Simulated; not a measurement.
# LaInO3 (Pnma): the dielectric response by several routes, part 2 of 2

How strongly does LaInO3 (Pnma) screen? Routes: perturbation theory, a sum over states and the RPA step of G0W0.

Linear response on r2SCAN, plane waves, PAW. Known limits of the many-body steps: not at the basis limit; f levels unsure; no spin-orbit coupling; coarse k mesh.

So far. Step 2 (Response to a homogeneous field): One over ε∞ averages 0.22, near the quarter of exact exchange in PBE0. Step 3 (Independent-particle spectrum): The sum gives ε∞ = 4.49, 4.38 and 4.51 without local fields.

## Step 4: RPA screening from the G0W0 run

Now the one-shot GW correction: screening in the RPA, then the self-energy of the levels asked for.

This step: G0W0 on r2SCAN, plane waves, PAW.

Input file input.yaml:

```yaml
crystal:
  lattice:
    - [5.9404, 0.0, 0.0]
    - [0.0, 8.2158, 0.0]
    - [0.0, 0.0, 5.7229]
  atoms:
    - { symbol: La, position: [0.9463878522, 0.25, 0.0153056097] }
    - { symbol: La, position: [0.5536121478, 0.75, 0.5153056097] }
    - { symbol: La, position: [0.4463878522, 0.25, 0.4846943903] }
    - { symbol: La, position: [0.0536121478, 0.75, 0.9846943903] }
    - { symbol: In, position: [0.0, 0.0, 0.5] }
    - { symbol: In, position: [0.5, 0.0, 0.0] }
    - { symbol: In, position: [0.5, 0.5, 0.0] }
    - { symbol: In, position: [0.0, 0.5, 0.5] }
    - { symbol: O, position: [0.0443817441, 0.25, 0.6126999622] }
    - { symbol: O, position: [0.4556182559, 0.75, 0.1126999622] }
    - { symbol: O, position: [0.5443817441, 0.25, 0.8873000378] }
    - { symbol: O, position: [0.9556182559, 0.75, 0.3873000378] }
    - { symbol: O, position: [0.1980525852, 0.0593550042, 0.1955759518] }
    - { symbol: O, position: [0.3019474148, 0.9406449958, 0.6955759518] }
    - { symbol: O, position: [0.6980525852, 0.4406449958, 0.3044240482] }
    - { symbol: O, position: [0.8019474148, 0.5593550042, 0.8044240482] }
    - { symbol: O, position: [0.8019474148, 0.9406449958, 0.8044240482] }
    - { symbol: O, position: [0.6980525852, 0.0593550042, 0.3044240482] }
    - { symbol: O, position: [0.3019474148, 0.5593550042, 0.6955759518] }
    - { symbol: O, position: [0.1980525852, 0.4406449958, 0.1955759518] }
kpoints:
  mp_grid: { grid: [2, 2, 2] }
hamiltonian:
  xc: r2scan
scf:
  occupations: { method: fixed }
gw:
  n_empty_bands: 940
  ecut_chi: 130.0
  qp_bands: [v4, c4]
  qp_kpoints: band_edges
  screening: { model: contour_deformation }
```

Command:

```console
> dft run input.yaml --threads 24 --pin off --max-ram 82944MiB --backend cuda --events-out ev --progress --plain --runs-dir out --devices 1 --max-vram 78GiB
```

Numbers of over 12 decimals in the logs are rounded to 6 here.

The log of the run:

```text
GPUs: using 1 of 1 available (devices: 1).
[...]
Crystal: 20 atoms, lattice volume = 279.307 Å³
Basis set: ecut = 500 eV, 7101 PW (Γ), exchange–correlation on 180×240×180 points (64 copies of the dense FFT grid, shifted against one another)
Bands: 104, of which v1, the nominal top of the filled ones, is band 84 counted from 1 (83 counted from 0)
Symmetry: 8 space group operations
[...]
k-points: 8
[...]
7    83      9.5253   -26.4278     4.2896   -21.7868  0.7664     9.1725     9.1740  root
     7    84      9.5253   -26.4278     4.2896   -21.7868  0.7664     9.1725     9.1740  root
     7    85     15.2342   -18.9714    -8.8072   -31.2932  0.7509    19.1792    18.7487  root ?
     7    86     15.2342   -18.9714    -8.8072   -31.2932  0.7509    19.1792    18.7487  root ?
     7    87     15.2342   -18.9714    -8.8072   -31.2932  0.7509    19.1792    18.7487  root ?
     7    88     15.2342   -18.9714    -8.8072   -31.2932  0.7509    19.1792    18.7487  root ?
[key lines of the parts left out:]
SCF converged after 8 iterations
```

Run time: 18 s. Hardware: 1 × NVIDIA GB200 (shared by 2 runs) with 24 threads of Arm Neoverse V2, shared host; peak memory 4.3 GiB.

Numbers from this step:

```yaml
bands_summed: 1024
rpa_eps_infinity_on_this_mesh_eigenvalues: 4.120, 4.235, 4.342
plane_waves_in_the_screening_matrix: 951
g0w0_gap_on_the_mesh: 4.528 eV
k_of_the_valence_top: 0, 0, 0
k_of_the_conduction_bottom: 0, 0, 0
starting_gap_on_the_mesh: 3.554 eV
least_direct_g0w0_gap_on_the_computed_points: 4.528 eV
```

The gap on the mesh goes from 3.55 eV to 4.53 eV, a correction of +0.97 eV. Between the two edge states, bare exchange in place of the xc potential would open the gap by 8.58 eV, and correlation takes back 7.60 eV.

Mean over the mesh in bins of 0.25 1/Å. The static inverse dielectric function, diagonal by length of q+G:

```
length of q+G (Å⁻¹)  static inverse dielectric function, diagonal
               0.49                                         0.280
               0.76                                         0.331
               1.04                                         0.393
               1.25                                         0.444
               1.50                                         0.502
               1.72                                         0.553
               1.99                                         0.612
               2.26                                         0.664
               2.49                                         0.706
               2.76                                         0.748
               3.00                                         0.781
               3.25                                         0.810
               3.51                                         0.835
               3.76                                         0.857
               3.99                                         0.875
               4.25                                         0.893
               4.50                                         0.908
               4.74                                         0.921
               5.00                                         0.934
               5.25                                         0.945
               5.49                                         0.955
               5.74                                         0.963
```

## Step 5: The values together

Times are wall times on 1 × NVIDIA GB200 (shared by 2 runs) with 24 threads of Arm Neoverse V2, shared host, good to a factor of about two.

```csv
method,mesh,"ε∞, low",middle,high,mean,time
perturbation theory (local fields and xc kernel),4×4×4 (response on 144 points),4.38,4.51,4.53,4.47,32 s
sum over states (no local fields),4×4×4,4.38,4.49,4.51,4.46,23 s
"RPA with local fields, on the GW mesh",2×2×2,4.12,4.23,4.34,4.23,18 s
```

## Step 6: Summary of results

```json
{
  "perturbation theory (local fields and xc kernel)": "4.38, 4.51, 4.53",
  "sum over states (no local fields)": "4.38, 4.49, 4.51",
  "RPA with local fields, on the GW mesh": "4.12, 4.23, 4.34"
}
```

**Reading.** Mean Born effective charge: La1 4.16, In5 3.37, O9 -2.54, O13 -2.49 e. Distinct peaks of the ε₂ (xx) stand at 7.3 and 21.2 eV; the one at 7.3 eV is strongest. The loss function (xx) has a distinct peak at 12.2 eV. The sum without local fields gives 4.46 in the mean against 4.47 by perturbation theory. The RPA values on the 2×2×2 mesh average 0.95 times those of perturbation theory (means 4.23 and 4.47). Without the xc kernel RPA should lie a little lower, as the mean does. r2SCAN usually puts the gap too low, which tends to raise ε∞. Ions are clamped, so the lattice part of the static constant is not in these numbers.

[Paths, hosts, dates, memory and timing lines, banners, echoed tables and standing remarks are left out of the program output.]

[Logs are printed without paths, hosts, clocks, repeated set-up lines and the standing remarks that a program may print on its own settings, such as how far it seeks lower states.]

[Runs of the session that timed out or met a known fault of the program may be left out.]

[Cells called generated may have been cut or substituted from an entry of the Crystallography Open Database or the Materials Project.]

[Hosts, paths, dates, database ids (printed as entryN), source tags and the programs' standing remarks are cut or masked in the printed files.]
